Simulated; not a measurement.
# MnB4 (Pnnm) as a reference phase

Aim: the relaxed structure and energy per atom of MnB4 (Pnnm), a reference for formation energies.

Program: an electronic-structure code. Level of theory: plane-wave PAW DFT, r2SCAN; relaxation of a reference phase for chemical potentials; PAW set soft_1. Results are calculated unless marked as measured.

In doubt: warnings of the run leave room for a lower electronic state, so energies may not be the lowest and differences between runs may mislead.

**1. The structure**

It takes space group Pnnm (No. 58, orthorhombic). Conventional cell: a = 4.593 Å, b = 5.332 Å, c = 2.937 Å, α = 90.00°, β = 90.00°, γ = 90.00°. Mn has 12 B at 2.00 to 2.24 Å nearest. B has 5 B at 1.71 to 2.05 Å and 3 Mn at 2.11 to 2.24 Å nearest. B has 4 B at 1.71 to 1.87 Å and 3 Mn at 2.00 to 2.14 Å nearest. Farther neighbours are not listed.

**2. Reference phase**

Lattice and positions are set free, within the symmetry that the program keeps.

The input, r2scan/input.yaml:

```yaml
crystal:
  lattice:
    - [4.592843, 0.0, 0.0]
    - [0.0, 5.3317361, 0.0]
    - [0.0, 0.0, 2.9374181]
  atoms:
    - { symbol: Mn, position: [0.5, 0.5, 0.5], spin: 4.0 }
    - { symbol: Mn, position: [0.0, 0.0, 0.0], spin: 4.0 }
    - { symbol: B, position: [0.66484153, 0.86986816, 0.5] }
    - { symbol: B, position: [0.33515847, 0.13013184, 0.5] }
    - { symbol: B, position: [0.16484153, 0.63013184, 0.0] }
    - { symbol: B, position: [0.83515847, 0.36986816, 0.0] }
    - { symbol: B, position: [0.73633585, 0.18442202, 0.5] }
    - { symbol: B, position: [0.26366415, 0.81557798, 0.5] }
    - { symbol: B, position: [0.23633585, 0.31557798, 0.0] }
    - { symbol: B, position: [0.76366415, 0.68442202, 0.0] }
magnetization:
  spin_polarized: true
basis:
  ecutwfc: 500
  xc_grid: 2
hamiltonian:
  xc: r2scan
  pseudopotentials: { kind: paw, paw: { folder: soft_1 } }
kpoints:
  mp_grid: { grid: [9, 7, 13] }
scf:
  occupations: { method: fermi_dirac, width: 0.05 }
  max_iter: 150
output:
  forces: true
  stress: true
relax:
  f_tol: 0.01
  max_steps: 60
  cell: {}
checkpoint:
  write: "../r2scan.run"
  compress: false
  write_wavefunctions: false
  write_every: 100000
```

Run with:

```bash
dft run input.yaml --threads 4 --pin off --max-ram 6594MiB --backend cpu --events-out ev --progress --plain --runs-dir out
```

Numbers of over 12 decimals in the logs are rounded to 6 here.

What it wrote:

```text
[... repeated set-up lines and file paths are left out, and long positions are rounded to six places ...]
Engine: dft, aarch64-unknown-linux-gnu
Pseudopotentials: kind: paw
Pseudopotential: Mn, paw, valence charge 15, recommended cutoff 500 eV (meta_gga), soft_1/Mn.paw
Pseudopotential: B, paw, valence charge 3, recommended cutoff 500 eV (meta_gga), soft_1/B.paw
Functional definition: r2SCAN
  parameter k0 = 0.174
  parameter k1 = 0.065
  parameter a1 = 4.9479
  exchange = r2scan_x(k0 = k0, k1 = k1, a1 = a1)
  correlation = r2scan_c
Crystal: 10 atoms, lattice volume = 71.931 Å³
Basis set: ecut = 500 eV, 1825 PW (Γ), exchange–correlation on 72×80×48 points (8 copies of the dense FFT grid, shifted against one another)
Bands: 41, of which v1, the nominal top of the filled ones, is band 27 counted from 1 (26 counted from 0)
Symmetry: 8 space group operations
Space group: Pnnm (ITA 58), of the structure as read, at distance tolerance 4.2e-5 Å
Magnetic group: BNS 58.393 (UNI 491), of the structure as read, at distance tolerance 4.2e-5 Å
k-points: 140 of 819
Non-local potential: Mn, projectors of the file, l = 0: 3, l = 1: 2, l = 2: 3, l = 3: 1
Non-local potential: B, projectors of the file, l = 0: 2, l = 1: 2, l = 2: 1
PAW form: soft (Blöchl's): semilocal exchange-correlation on the pseudo side does not see the compensation charge
PAW frozen core: Mn, regenerated for the run's functional (the file was generated under x = pbe(κ = 0.804, μ = 0.219515), c = pbe(β = 0.066725))
PAW frozen core: B, regenerated for the run's functional (the file was generated under x = pbe(κ = 0.804, μ = 0.219515), c = pbe(β = 0.066725))
PAW one-centre angular grid: Mn, 590 points (default); XC on 160 Gauss nodes
PAW one-centre angular grid: B, 302 points (default); XC on 223 of its mesh's 2233 points in the sphere
Initial density: superposition of atomic densities (chi_scale 0.1, normalization cell, long waves kept (reshape's long-wave potential 0.00 eV rms))
Starting moments: Σ|m| = 8 μB on 2 of 10 sites
Initial wavefunctions: pseudopotential atomic-orbital guess
Functional: x = r2scan, c = r2scan; τ floored in thin density (d = 2e-4 eV/Å³)
SCF iter   1: F=—  HF=-9059.633239 eV  |F-HF|=—  |Δ(HF+E_count)|=         —  Δρ=1.15e-1 (↑1.15e-1 ↓4.66e-2)  dr2=1.24e1  dr2_τ=4.29e-1  dr2_m=2.37e0  M=5.135 μB ∫|m|=6.315 μB  β_m=0.84  ethr=3.10e-3  ⟨swp⟩=6.0  Hψ=47974  notcnv=0  defer=38
Mixer restart at iter 1: flushing history
preconditioner: auto → Kerker (q_TF=auto, 2.601 Å⁻¹)  [metal: Δε(μ)=0.001 eV  Ē_g=12.043 eV  σ=0.050 eV  W_gap=0.00  n_scr=20 (ndim 8)  ℏωp=27.0 eV  f_vac=0.000  D(μ)=2.79/eV (n_scr^D=20)]
spin=Collinear: Kerker preconditioning applied to the charge; magnetization (m = ρ↑ − ρ↓) channel mixes plain (no charge-response kernel on spin).
SCF iter   2: F=—  HF=-9057.042416 eV  |F-HF|=—  |Δ(HF+E_count)|=    2.59e0  Δρ=3.29e-2 (↑3.29e-2 ↓2.98e-2)  dr2=2.84e0  dr2_τ=6.19e-3  dr2_m=5.69e-2  M=4.848 μB ∫|m|=6.385 μB  β_m=1.00  ethr=3.10e-3  ⟨swp⟩=3.0  Hψ=25215  notcnv=0  defer=1454  κ⁻¹=1.0e0(r=1)
SCF iter   3: F=—  HF=-9057.765071 eV  |F-HF|=—  |Δ(HF+E_count)|=   7.23e-1  Δρ=2.54e-2 (↑1.87e-2 ↓2.54e-2)  dr2=1.12e0  dr2_τ=6.66e-3  dr2_m=5.33e-2  M=4.420 μB ∫|m|=6.096 μB  β_m=1.00  ethr=3.10e-3  ⟨swp⟩=2.0  Hψ=15119  notcnv=0  defer=1516  κ⁻¹=7.1e-2(r=2)
SCF iter   4: F=—  HF=-9058.777333 eV  |F-HF|=—  |Δ(HF+E_count)|=    1.01e0  Δρ=2.37e-2 (↑1.41e-2 ↓2.37e-2)  dr2=8.45e-1  dr2_τ=5.11e-3  dr2_m=7.15e-2  M=4.074 μB ∫|m|=5.748 μB  β_m=1.00  ethr=2.08e-3  ⟨swp⟩=2.0  Hψ=14664  notcnv=0  defer=1584  κ⁻¹=4.1e-3(r=3)
SCF iter   5: F=—  HF=-9060.845121 eV  |F-HF|=—  |Δ(HF+E_count)|=    2.07e0  Δρ=1.45e-2 (↑1.01e-2 ↓1.45e-2)  dr2=4.08e-1  dr2_τ=9.17e-4  dr2_m=5.04e-2  M=2.792 μB ∫|m|=4.523 μB  β_m=1.00  ethr=1.56e-3  ⟨swp⟩=3.6  Hψ=22157  notcnv=0  defer=1590  κ⁻¹=2.0e-4(r=4)
SCF iter   6: F=—  HF=-9061.621133 eV  |F-HF|=—  |Δ(HF+E_count)|=   7.76e-1  Δρ=7.23e-3 (↑7.23e-3 ↓6.93e-3)  dr2=1.03e-1  dr2_τ=1.01e-3  dr2_m=7.32e-3  M=1.900 μB ∫|m|=3.563 μB  β_m=0.41  ethr=7.55e-4  ⟨swp⟩=2.8  Hψ=20367  notcnv=0  defer=1691  κ⁻¹=1.3e-4(r=5)
SCF iter   7: F=—  HF=-9062.261067 eV  |F-HF|=—  |Δ(HF+E_count)|=         —  Δρ=1.13e-2 (↑1.13e-2 ↓1.04e-2)  dr2=2.11e-2  dr2_τ=1.60e-3  dr2_m=7.16e-2  M=1.390 μB ∫|m|=2.167 μB  β_m=0.49  ethr=1.92e-4  ⟨swp⟩=3.0  Hψ=23275  notcnv=0  defer=1692
Mixer restart at iter 7: flushing history
SCF iter   8: F=—  HF=-9062.432530 eV  |F-HF|=—  |Δ(HF+E_count)|=   1.71e-1  Δρ=1.16e-2 (↑1.16e-2 ↓5.92e-3)  dr2=3.44e-2  dr2_τ=8.30e-4  dr2_m=4.33e-2  M=1.387 μB ∫|m|=2.002 μB  β_m=0.98  ethr=3.91e-5  ⟨swp⟩=2.0  Hψ=22313  notcnv=0  defer=1857  κ⁻¹=1.0e0(r=1)
SCF iter   9: F=—  HF=-9062.501744 eV  |F-HF|=—  |Δ(HF+E_count)|=   6.92e-2  Δρ=8.10e-3 (↑8.10e-3 ↓2.53e-3)  dr2=3.39e-2  dr2_τ=4.21e-4  dr2_m=1.25e-2  M=1.385 μB ∫|m|=1.814 μB  β_m=1.00  ethr=3.91e-5  ⟨swp⟩=2.0  Hψ=18897  notcnv=0  defer=1863  κ⁻¹=2.4e-1(r=2)
SCF iter  10: F=—  HF=-9062.530283 eV  |F-HF|=—  |Δ(HF+E_count)|=   2.85e-2  Δρ=3.16e-3 (↑3.16e-3 ↓2.64e-3)  dr2=1.68e-2  dr2_τ=1.09e-4  dr2_m=8.48e-5  M=1.373 μB ∫|m|=1.690 μB  β_m=1.00  ethr=3.91e-5  ⟨swp⟩=2.3  Hψ=18877  notcnv=0  defer=1863  κ⁻¹=3.5e-2(r=3)
SCF iter  11: F=—  HF=-9062.578680 eV  |F-HF|=—  |Δ(HF+E_count)|=   4.84e-2  Δρ=2.72e-3 (↑2.72e-3 ↓2.17e-3)  dr2=1.22e-2  dr2_τ=7.83e-5  dr2_m=9.70e-5  M=1.365 μB ∫|m|=1.678 μB  β_m=1.00  ethr=3.11e-5  ⟨swp⟩=1.8  Hψ=12837  notcnv=0  defer=1846  κ⁻¹=5.7e-3(r=4)
SCF iter  12: F=—  HF=-9062.669608 eV  |F-HF|=—  |Δ(HF+E_count)|=   9.09e-2  Δρ=4.96e-4 (↑4.71e-4 ↓4.96e-4)  dr2=2.07e-4  dr2_τ=6.14e-6  dr2_m=9.05e-5  M=1.328 μB ∫|m|=1.618 μB  β_m=1.00  ethr=2.26e-5  ⟨swp⟩=2.1  Hψ=20519  notcnv=0  defer=1846  κ⁻¹=3.9e-4(r=5)
SCF iter  13: F=—  HF=-9062.667282 eV  |F-HF|=—  |Δ(HF+E_count)|=   2.33e-3  Δρ=3.20e-4 (↑3.12e-4 ↓3.20e-4)  dr2=1.48e-4  dr2_τ=4.52e-6  dr2_m=5.66e-6  M=1.327 μB ∫|m|=1.628 μB  β_m=1.00  ethr=3.83e-7  ⟨swp⟩=2.0  Hψ=20044  notcnv=0  defer=1840  κ⁻¹=1.1e-4(r=6)
SCF iter  14: F=—  HF=-9062.668812 eV  |F-HF|=—  |Δ(HF+E_count)|=   1.53e-3  Δρ=2.34e-4 (↑2.34e-4 ↓1.98e-4)  dr2=7.85e-5  dr2_τ=9.01e-7  dr2_m=1.94e-6  M=1.330 μB ∫|m|=1.626 μB  β_m=1.00  ethr=2.74e-7  ⟨swp⟩=2.0  Hψ=19057  notcnv=0  defer=1840  κ⁻¹=1.1e-4(r=7)
SCF iter  15: F=—  HF=-9062.670163 eV  |F-HF|=—  |Δ(HF+E_count)|=   1.35e-3  Δρ=1.21e-4 (↑1.21e-4 ↓7.85e-5)  dr2=2.31e-5  dr2_τ=2.30e-7  dr2_m=1.04e-6  M=1.335 μB ∫|m|=1.624 μB  β_m=1.00  ethr=1.45e-7  ⟨swp⟩=3.0  Hψ=20765  notcnv=0  defer=1840  κ⁻¹=2.1e-5(r=8)
[...]
relax step   4: F+E_penalty+E_count = -9062.67055147 eV  Δ(F+E_penalty+E_count) = -6.101e-5 eV  max|allowed force component| = 8.187e-3 eV/Å  Δτ_max = 0.0044 Å  P = +0.098 GPa  Ω = 72.015 Å³  energy of the carried Pulay correction = -4.251e-5 eV  (11 SCF iters, dr2 threshold 6.82e-9 eV, accepted)
relax step   5: F+E_penalty+E_count = -9062.67057762 eV  Δ(F+E_penalty+E_count) = -2.614e-5 eV  max|allowed force component| = 1.925e-3 eV/Å  Δτ_max = 0.0013 Å  P = +0.009 GPa  Ω = 72.029 Å³  energy of the carried Pulay correction = -4.924e-5 eV  (10 SCF iters, dr2 threshold 8.58e-8 eV, accepted)
Initial wavefunctions: pseudopotential atomic-orbital guess (no wavefunctions were taken with the density)
iter 1 solved again at ethr=3.86e-8 eV; its pass at ethr=3.10e-3 eV (dr2=2.09e-5 eV) is discarded
SCF iter   1: F=—  HF=-9062.670630 eV  |F-HF|=—  |Δ(HF+E_count)|=         —  Δρ=2.21e-5 (↑2.07e-5 ↓2.21e-5)  dr2=9.84e-7  dr2_τ=4.95e-9  dr2_m=5.93e-10  M=1.334 μB ∫|m|=1.627 μB  β_m=1.00  ethr=3.86e-8  ⟨swp⟩=4.0  Hψ=86220  notcnv=0
SCF iter   2: F=—  HF=-9062.670631 eV  |F-HF|=—  |Δ(HF+E_count)|=   9.35e-7  Δρ=1.33e-5 (↑1.33e-5 ↓1.12e-5)  dr2=2.87e-7  dr2_τ=4.20e-9  dr2_m=8.41e-10  M=1.334 μB ∫|m|=1.627 μB  β_m=1.00  ethr=1.82e-9  ⟨swp⟩=2.1  Hψ=17500  notcnv=0  κ⁻¹=1.0e0(r=1)
SCF iter   3: F=—  HF=-9062.670631 eV  |F-HF|=—  |Δ(HF+E_count)|=   6.42e-8  Δρ=7.42e-6 (↑7.02e-6 ↓7.42e-6)  dr2=1.03e-7  dr2_τ=5.99e-10  dr2_m=6.65e-11  M=1.334 μB ∫|m|=1.627 μB  β_m=1.00  ethr=5.31e-10  ⟨swp⟩=2.0  Hψ=12906  notcnv=0  κ⁻¹=1.3e-3(r=2)
SCF iter   4: F=—  HF=-9062.670631 eV  |F-HF|=—  |Δ(HF+E_count)|=   1.82e-8  Δρ=4.89e-6 (↑4.55e-6 ↓4.89e-6)  dr2=4.56e-8  dr2_τ=2.34e-10  dr2_m=3.34e-11  M=1.334 μB ∫|m|=1.627 μB  β_m=1.00  ethr=1.91e-10  ⟨swp⟩=1.5  Hψ=11975  notcnv=0  κ⁻¹=5.1e-5(r=3)
SCF iter   5: F=—  HF=-9062.670631 eV  |F-HF|=—  |Δ(HF+E_count)|=   7.92e-9  Δρ=2.53e-6 (↑2.38e-6 ↓2.53e-6)  dr2=1.32e-8  dr2_τ=6.40e-11  dr2_m=7.08e-12  M=1.334 μB ∫|m|=1.627 μB  β_m=1.00  ethr=8.45e-11  ⟨swp⟩=2.1  Hψ=13474  notcnv=0  κ⁻¹=2.7e-6(r=4)
SCF iter   6: F=—  HF=-9062.670631 eV  |F-HF|=—  |Δ(HF+E_count)|=  7.13e-10  Δρ=1.06e-6 (↑1.00e-6 ↓1.06e-6)  dr2=2.38e-9  dr2_τ=1.23e-11  dr2_m=2.22e-12  M=1.334 μB ∫|m|=1.627 μB  β_m=1.00  ethr=2.44e-11  ⟨swp⟩=2.0  Hψ=12745  notcnv=0  κ⁻¹=1.2e-6(r=5)
SCF iter   7: F=—  HF=-9062.670631 eV  |F-HF|=—  |Δ(HF+E_count)|=  6.57e-10  Δρ=1.44e-7 (↑1.10e-7 ↓1.44e-7)  dr2=3.41e-11  dr2_τ=3.89e-13  dr2_m=3.90e-13  M=1.334 μB ∫|m|=1.627 μB  β_m=1.00  ethr=4.41e-12  ⟨swp⟩=2.9  Hψ=19099  notcnv=0  κ⁻¹=9.4e-7(r=6)
SCF iter   8: F=—  HF=-9062.670631 eV  |F-HF|=—  |Δ(HF+E_count)|=  2.00e-11  Δρ=7.02e-8 (↑5.64e-8 ↓7.02e-8)  dr2=7.41e-12  dr2_τ=1.00e-13  dr2_m=8.04e-14  M=1.334 μB ∫|m|=1.627 μB  β_m=1.00  ethr=1.00e-12  ⟨swp⟩=1.0  Hψ=11481  notcnv=0  κ⁻¹=2.5e-7(r=7)
SCF iter   9: F=—  HF=-9062.670631 eV  |F-HF|=—  |Δ(HF+E_count)|=  2.18e-11  Δρ=5.25e-8 (↑5.25e-8 ↓5.05e-8)  dr2=6.65e-12  dr2_τ=6.29e-14  dr2_m=6.07e-15  M=1.334 μB ∫|m|=1.627 μB  β_m=1.00  ethr=1.00e-12  ⟨swp⟩=1.0  Hψ=11480  notcnv=0  κ⁻¹=3.0e-8(r=8)
SCF iter  10: F=—  HF=-9062.670631 eV  |F-HF|=—  |Δ(HF+E_count)|=  4.00e-11  Δρ=3.98e-8 (↑3.71e-8 ↓3.98e-8)  dr2=1.75e-12  dr2_τ=5.68e-14  dr2_m=1.64e-14  M=1.334 μB ∫|m|=1.627 μB  β_m=1.00  ethr=1.00e-12  ⟨swp⟩=1.0  Hψ=11482  notcnv=0  κ⁻¹=6.7e-7(r=8)
SCF iter  11: F=-9062.670631 eV  HF=-9062.670631 eV  |F-HF|=0.00e0  |Δ(HF+E_count)|=  2.55e-11  Δρ=2.03e-8 (↑1.38e-8 ↓2.03e-8)  dr2=6.12e-13  dr2_τ=6.00e-15  dr2_m=1.75e-14  M=1.334 μB ∫|m|=1.627 μB  ethr=1.00e-12  ⟨swp⟩=2.1  Hψ=31657  notcnv=0
SCF 6 converged in 11 iterations: F = -9062.670631 eV  dr2 = 6.12e-13
relax step   6: F+E_penalty+E_count = -9062.67063110 eV  Δ(F+E_penalty+E_count) = -5.349e-5 eV  max|allowed force component| = 1.923e-3 eV/Å  Δτ_max = 0.0000 Å  P = +0.010 GPa  Ω = 72.029 Å³  stress off target by 2.49e-2 GPa  SCF on the basis re-selected at this cell (its energy is not comparable with the rows above)  (11 SCF iters)
basis re-selected at this cell: Δ(F+E_penalty+E_count) = -5.349e-5 eV, ΔP = +0.001 GPa vs the last step (what re-selecting the basis moved, of the pressure what is left beyond the Pulay correction that the steps carried, after the strain that the cell walked [...]
WARN: an SCF from antiferromagnetic starting moments (-4.00, 4.00, 0.00, 0.00, 0.00, 0.00, 0.00, 0.00, 0.00, 0.00 Bohr magnetons, atom by atom) was not made, by what the run has read of turns of its moments that order reads lower: the deck asks for what bars [...]
SCF converged after 11 iterations
Stability not checked: this state was not tested for a lower state beside it, because the mixer in use, unlike msr1, does not test its closes by its own steps (another_mixer; see scf.mixing.algorithm and scf.lower_state_search)
Magnetization: 1.3335 μB (27.6668 up, 26.3332 down)
Absolute magnetization: 1.6286 μB (∫|ρ↑−ρ↓|, with the PAW one-centre terms)
Spin contamination: 0.0361 ħ² per cell (⟨S²⟩ above its minimum at these occupations)
Per-site moments (μB) at R_I (Å): [(0.657196, 0.826398), (0.657196, 0.826398), (-0.000856037, 0.705023), [... 7 left out ...]
Free energy (F): -9062.670631 eV
Harris-Foulkes:  -9062.670631 eV  (|F-HF|=0.00e0)
Internal energy: -9062.662009 eV  (E = F + TS)
E sigma→0 (E₀):  -9062.666320 eV
Entropy (-TS):   -0.008622 eV (-0.862 meV/atom)
Fermi energy:    14.630698 eV
--- Per-component energies (eV) ---
  E_band       = -387.739196
  E_kinetic    = 1047.444678
  E_local      = -5122.724839  (includes V_loc(G=0)·N_el)
  E_nonlocal   = 973.458213
  E_hartree    = 2040.552949
  E_xc         = -471.348812
  E_vxc        = -652.570240  (∫ρ·V_xc dr)
  E_paw        = -3311.365832  (= ΣΔE_a)
  E_vpaw       = -753.123198  (= ΣTr[D̂ρ^β])
  E_aug_tail   = 0.000152  (compensation charges beyond the density's cutoff)
  E_vtau       = 38.670195  (kinetic-family band-sum trace: ∫τ·v_τ [+ j·A + Jᵃ·Aᵃ] dr)
  E_ewald      = -4217.964895
  E_core_change = -0.713623  (= ΣΔE_core)
  E_smearing   = -0.008622  (= −TS)
  E_closure    = 0.000000  (closes the sum)
  Σ components = -9062.670631   (vs F -9062.670631, Δ=0.00e0)
--- Forces (eV/Å), atoms counted from 1 ---
  atom   1  Mn     0.00000000     0.00000000     0.00000000
  atom   2  Mn    -0.00000000    -0.00000000     0.00000000
  atom   3  B      0.00092956    -0.00065342     0.00000000
  atom   4  B     -0.00092956     0.00065342     0.00000000
  atom   5  B      0.00092956     0.00065342     0.00000000
  atom   6  B     -0.00092956    -0.00065342     0.00000000
  atom   7  B      0.00127149     0.00192319     0.00000000
  atom   8  B     -0.00127149    -0.00192319     0.00000000
  atom   9  B      0.00127149    -0.00192319     0.00000000
  atom  10  B     -0.00127149     0.00192319     0.00000000
  max |Σ_I F_I| component: 0.00e0 eV/Å
--- Stress (GPa, compression-positive) ---
        0.024899       0.000000       0.000000
        0.000000       0.004186       0.000000
        0.000000       0.000000       0.000497
  P = ⅓ Tr σ = 0.0099 GPa (0.099 kbar)
--- Relaxed structure (5 steps of the walk, 5 accepted, 1 SCFs on fresh bases) ---
  F+E_penalty+E_count = -9062.67063110 eV   max|allowed force component| = 1.923e-3 eV/Å   (the final SCF, on the basis selected at the relaxed cell)
  cell:  # Å, volume = 72.0289 Å³
    - [4.598104, 0.0, 0.0]
    - [0.0, 5.334489, 0.0]
    - [0.0, 0.0, 2.936535]
  atoms:
    - { symbol: Mn, position: [0.5, 0.5, 0.5] }
    - { symbol: Mn, position: [0.0, 0.0, 0.0] }
    - { symbol: B, position: [0.665555, 0.869312, 0.5] }
    - { symbol: B, position: [0.334445, 0.130688, 0.5] }
    - { symbol: B, position: [0.165555, 0.630688, 0.0] }
    - { symbol: B, position: [0.834445, 0.369312, 0.0] }
    - { symbol: B, position: [0.735432, 0.183995, 0.5] }
    - { symbol: B, position: [0.264568, 0.816005, 0.5] }
    - { symbol: B, position: [0.235432, 0.316005, 0.0] }
    - { symbol: B, position: [0.764568, 0.683995, 0.0] }
```

Elapsed: 3.8 min, on 4 threads of Arm Neoverse V1, shared host; peak memory 1 GiB; 15 min of CPU time.

Relaxation path:

```csv
step,energy less that of the first step (eV),largest force component (eV/Å),pressure (GPa),volume (Å³)
1,0.0000,0.0178,0.33,71.93
2,-0.0002,0.0121,0.16,71.97
3,-0.0003,0.0104,-0.01,72.02
4,-0.0004,0.0082,0.10,72.02
5,-0.0004,0.0019,0.01,72.03
6*,-0.0005,0.0019,0.01,72.03
```

Relaxation steps marked * repeat the geometry before them on a plane-wave basis chosen anew for their cell, so energy and pressure can jump there.

The run keeps the 8 symmetry operations that it works with, so distortions that break them were not tested.

| conventional cell, symmetrised | before | after | change |
| --- | --- | --- | --- |
| a (Å) | 4.593 | 4.598 | +0.1 % |
| b (Å) | 5.332 | 5.334 | +0.1 % |
| c (Å) | 2.937 | 2.937 | -0.0 % |
| volume (Å³/atom) | 7.19 | 7.20 | +0.1 % |

Final coordinates:

```xyz
10
Lattice="4.5981 0.0000 0.0000 0.0000 5.3345 0.0000 0.0000 0.0000 2.9365" Properties=species:S:1:pos:R:3 pbc="T T T"
Mn    2.2991    2.6672    1.4683
Mn    0.0000    0.0000    0.0000
B     3.0603    4.6373    1.4683
B     1.5378    0.6972    1.4683
B     0.7612    3.3644    0.0000
B     3.8369    1.9701    0.0000
B     3.3816    0.9815    1.4683
B     1.2165    4.3530    1.4683
B     1.0825    1.6857    0.0000
B     3.5156    3.6488    0.0000
```

This step gave:

| Property | Result |
| --- | --- |
| total moment | 1.334 μB |
| integral of the absolute spin density | 1.629 μB |
| spin contamination | 0.03612 |
| energy per atom on the program's zero | -906.2666 eV |

Site moment by atom:

```csv
atom,site moment (μB)
Mn1,0.657
Mn2,0.657
B3,-0.001
B4,-0.001
B5,-0.001
B6,-0.001
B7,-0.011
B8,-0.011
B9,-0.011
B10,-0.011
```

The cell grew by 0.1 % in volume.

**3. Results**

```json
{
  "formation energy from Mn (gamma-Mn, layered antiferromagnet) and B (alpha-rhombohedral (B12))": "-0.234 eV/atom",
  "volume per atom, start and end": "7.19 and 7.20 Å³",
  "cell vectors at the end, lengths": "4.598, 5.334, 2.937 Å",
  "total moment per atom": "0.13 μB"
}
```

**Reading.** The energy per atom is on the program's own zero and has a meaning only in differences between runs alike. One magnetic start was tried, so a lower magnetic order may exist. More than half of the starting moments were lost; a state of higher spin may be the true one.

[Logs are printed without paths, hosts, clocks, repeated set-up lines and the standing remarks that a program may print on its own settings, such as how far it seeks lower states.]

[Elemental Th, Pa, Ac and Ra were run at their measured lattice, without relaxation.]

[Hosts, paths, dates, database ids (printed as entryN), source tags and the programs' standing remarks are cut or masked in the printed files.]
